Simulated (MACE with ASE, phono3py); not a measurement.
# Thermal conductivity of NaI at 800 K and 100 K, extrapolated from 200, 300 and 500 K

Large NaI crystals serve as scintillators and crack easily under thermal stress, so their heat conduction matters both hot and cold. If a phonon calculation has been made at 200, 300 and 500 K, can a simple law supply 800 K and 100 K? The first attempt below contains an error of reasoning, which a check exposes and which is then corrected.

| quantity | symbol | value | unit | origin |
| --- | --- | --- | --- | --- |
| upper withheld temperature | T^* | 800 | K | setting of the series |
| lower withheld temperature | T_l | 100 | K | setting of the series |
| conductivity at 200 K | κ_1 | 1.740 | W/(m K) | computed [1] |
| conductivity at 500 K | κ_3 | 0.6908 | W/(m K) | computed [1] |

[1] Computed: phono3py 4.10.0, machine-learned interatomic potential MACE-MPA-0 medium (trained on PBE and PBE+U energies and forces), no electrons; phono3py on the potential's forces.

The conductivities come from phonons only, with forces from a machine-learned potential. The starting structure was taken from the Crystallography Open Database.

## How the scattering depends on temperature

In the relaxation-time approximation a cubic crystal has

κ = (1/3) Σ C v² τ,

summed over the phonon modes, with v the group velocity and τ the lifetime. With x = ħω/k_BT and crystal volume V, the heat capacity of a mode per volume is

C = (k_B/V) (x/2)²/sinh²(x/2) ≈ (k_B/V)(1 − x²/12).

The occupation n obeys

n + ½ = ½ coth(x/2) ≈ k_BT/ħω + ħω/12k_BT.

A phonon can decay (ω = ω′ + ω″) or absorb a partner (ω + ω′ = ω″). Each process less its reverse enters the scattering rate with the factor

decay: (n′+1)(n″+1) − n′n″ = (n′+½) + (n″+½)

absorption: n′(n″+1) − (n′+1)n″ = (n′+½) − (n″+½).

Inserting the expansion and using energy conservation gives

decay: k_BTω/(ħω′ω″) + ħω/12k_BT

absorption: k_BTω/(ħω′ω″) − ħω/12k_BT.

The leading term is proportional to T in both. The Debye temperature of NaI lies below the fitted range, so this term should dominate there.

## First attempt at 800 K

With C and v constant, the temperature dependence of κ is that of the scattering, and the scattering is linear in T. A straight line through the values at 200 and 500 K is therefore continued to 800 K:

κ(800 K) = κ₃ + (κ₃ − κ₁)/(500 − 200) × (800 − 500)

= 0.6908 + (0.6908 − 1.740)/(500 − 200) × (800 − 500) = −0.3584 W/(m K).

A negative conductivity would drive heat from cold to hot. The line crosses zero somewhere between 500 and 800 K, although every term C v² τ is positive at any temperature.

The fault is in the word "scattering". What is linear in T is the rate 1/τ, whereas κ contains the lifetime τ. The quantity to continue along a straight line is the resistivity W = 1/κ.

## The resistivity law

Write the rate of a mode as 1/τ = AT + B/T. Here B is positive where decays prevail and negative where absorptions do, because their partners freeze out on cooling. Isotope scattering would add a constant rate and so a positive constant to W, but sodium and iodine each have a single stable isotope, and the term vanishes.

With g = (ħω/k_B)²/12, each mode contributes

C v² τ ≈ (k_B v²/VAT) [1 − (g + B/A)/T²].

Summing over modes,

κ ≈ (S/T)(1 − h/T²), S = (k_B/3V) Σ v²/A,

where h is the mean of g + B/A with weights v²/A. Inverting to the same order,

W ≈ βT + c/T, β = 1/S, c = h/S.

A straight line a + bT through this curve at T₁ and T₃ has

b = β − c/(T₁T₃), a = c(T₁ + T₃)/(T₁T₃).

The sign of a is thus the sign of c. A positive a means that the falling heat capacity and the decays win; a negative a means that the freezing of absorption partners wins. The curve departs from its line by

W − (a + bT) = a (T − T₁)(T − T₃)/[T(T₁ + T₃)].

## Fitting the line

Least squares requires the derivatives of Σ(W − a − bT)² with respect to a and b to vanish, which gives a = W̄ − bT̄ and b = S_xy/S_xx. The factor 1000 in W = 1000/κ sets the unit to 10⁻³ m K/W.

Fitted rows, W = 1000/κ; u = T less its mean, w = W less its mean; the sums of the last two columns are S_xx and S_xy (computed: phono3py 4.10.0, machine-learned interatomic potential MACE-MPA-0 medium (trained on PBE and PBE+U energies and forces), no electrons; phono3py on the potential's forces):

| κ (W/(m K)) | T (K) | W (10⁻³ m K/W) | u | w | u² | u·w |
| --- | --- | --- | --- | --- | --- | --- |
| 1.740 | 200 | 574.7 | −133.3 | −388.27 | 17769 | 51756 |
| 1.154 | 300 | 866.6 | −33.3 | −96.37 | 1109 | 3209 |
| 0.6908 | 500 | 1447.6 | 166.7 | 484.63 | 27789 | 80788 |
| sum | 1000 | 2888.9 |  |  | 46667 | 135753 |
| mean | 333.3 | 962.97 |  |  |  |  |

b = S_xy/S_xx = 1.35753×10⁵/46667 = 2.909 (10⁻³ m K/W per K)

a = 962.97 − 2.909 × 333.3 = −6.60 (10⁻³ m K/W)

Residuals of the line, W less (intercept + slope × T) (arithmetic):

| T | W | line | residual |
| --- | --- | --- | --- |
| 200 | 574.7 | 575.20 | −0.50 |
| 300 | 866.6 | 866.10 | 0.50 |
| 500 | 1447.6 | 1447.90 | −0.30 |

The root of the sum of squared residuals, divided by n − 2 = 1 degree of freedom, gives a scatter s = 0.77×10⁻³ m K/W. At 300 K the intercept is a small share of the resistivity:

a/W = −6.60/(−6.60 + 2.909 × 300) = −0.0076.

## Predictions from the line

κ(800 K) = 1000/(−6.60 + 2.909 × 800) = 0.4309 W/(m K)

κ(100 K) = 1000/(−6.60 + 2.909 × 100) = 3.517 W/(m K)

## Predictions from the power law

The engineer's form κ ∝ T^(−m) is a straight line of ln κ against ln T. Through the outer fitted values,

m = ln(1.740/0.6908)/ln(500/200) = 0.9238/ln 2.5 = 1.01.

The resistivity line has the local exponent d ln W/d ln T = bT/(a + bT) = 1 − a/W, which exceeds one for negative a and agrees with this m at 300 K. Starting from the nearest fitted value in each direction,

κ(800 K) = 0.6908 × (800/500)^(−1.01) = 0.4297 W/(m K)

κ(100 K) = 1.740 × (100/200)^(−1.01) = 3.504 W/(m K).

## Against the full calculation

The reference is the same phonon calculation, with the same potential, carried out at the two withheld temperatures.

| quantity | model | reference value | unit | model less reference |
| --- | --- | --- | --- | --- |
| κ at 800 K, linear resistivity | 0.4309 | 0.4314 (a) | W/(m K) | −5.0×10⁻⁴ (−0.1 %) |
| κ at 800 K, power law | 0.4297 | 0.4314 (a) | W/(m K) | −0.0017 (−0.4 %) |
| κ at 100 K, linear resistivity | 3.517 | 3.595 (a) | W/(m K) | −0.078 (−2.2 %) |
| κ at 100 K, power law | 3.504 | 3.595 (a) | W/(m K) | −0.091 (−2.5 %) |

(a) Full calculation of the withheld temperature, by phono3py 4.10.0, machine-learned interatomic potential MACE-MPA-0 medium (trained on PBE and PBE+U energies and forces), no electrons; phono3py on the potential's forces.

Both laws serve well at 800 K and fall slightly low at 100 K. The derivation accounts for the direction. With a negative, the departure formula puts the true W below the line on both sides of the fitted range, so the line underestimates κ at both ends. In round numbers the formula gives about 0.1 % at 800 K, which is the whole miss, and a little over 1 % at 100 K, about half or more of it. The rest at 100 K is plausibly due to higher terms of the expansion, since the faster modes are no longer classical there.

The power law errs in the same direction because the true exponent approaches one on heating and grows on cooling, while m stays fixed. Its disadvantage against the line is small: rounding m to two decimals can alone move the results by about 0.2 % at 800 K and 0.3 % at 100 K.

This agreement tests the extrapolation and not the conductivity of a real crystal. The relaxation-time approximation counts normal processes as resistive, which lowers κ. Machine-learned potentials tend to be too soft, which usually lowers it as well. The fixed volume and the restriction to three-phonon processes act the other way, and most strongly at 800 K, where soft, anharmonic NaI is not far from melting.

## The next calculation

The most useful next step is to add four-phonon scattering and thermal expansion, with forces checked against density functional theory. A four-phonon rate contains products of two occupations, each proportional to T, and so grows as T². It would lower κ, most at 800 K, and bend W upwards. The fitted m would rise, and a line drawn through 200 to 500 K would then tend to overestimate κ at 800 K instead of slightly underestimating it.

Wall times in the study that this comes from, which may hold more runs than are used here (MACE-MPA-0, NaI), all on 2 threads of Arm Neoverse V2, shared host:

| program | run | atoms | supercell | third-order supercell | dense mesh | runs | wall time |
| --- | --- | --- | --- | --- | --- | --- | --- |
| MACE with ASE | relax cell and atoms | 2 | – | – | – | 1 | 6.7 s |
| MACE with ASE | second- and third-order force constants | 2 in the unit cell | 3×3×3 | 3×3×3 | – | 1 | 2.1 min |
| phono3py | three-phonon scattering from given force constants | 2 in the unit cell | 3×3×3 | 3×3×3 | 13×13×13 | 2 | 8.1 to 9.1 s each |
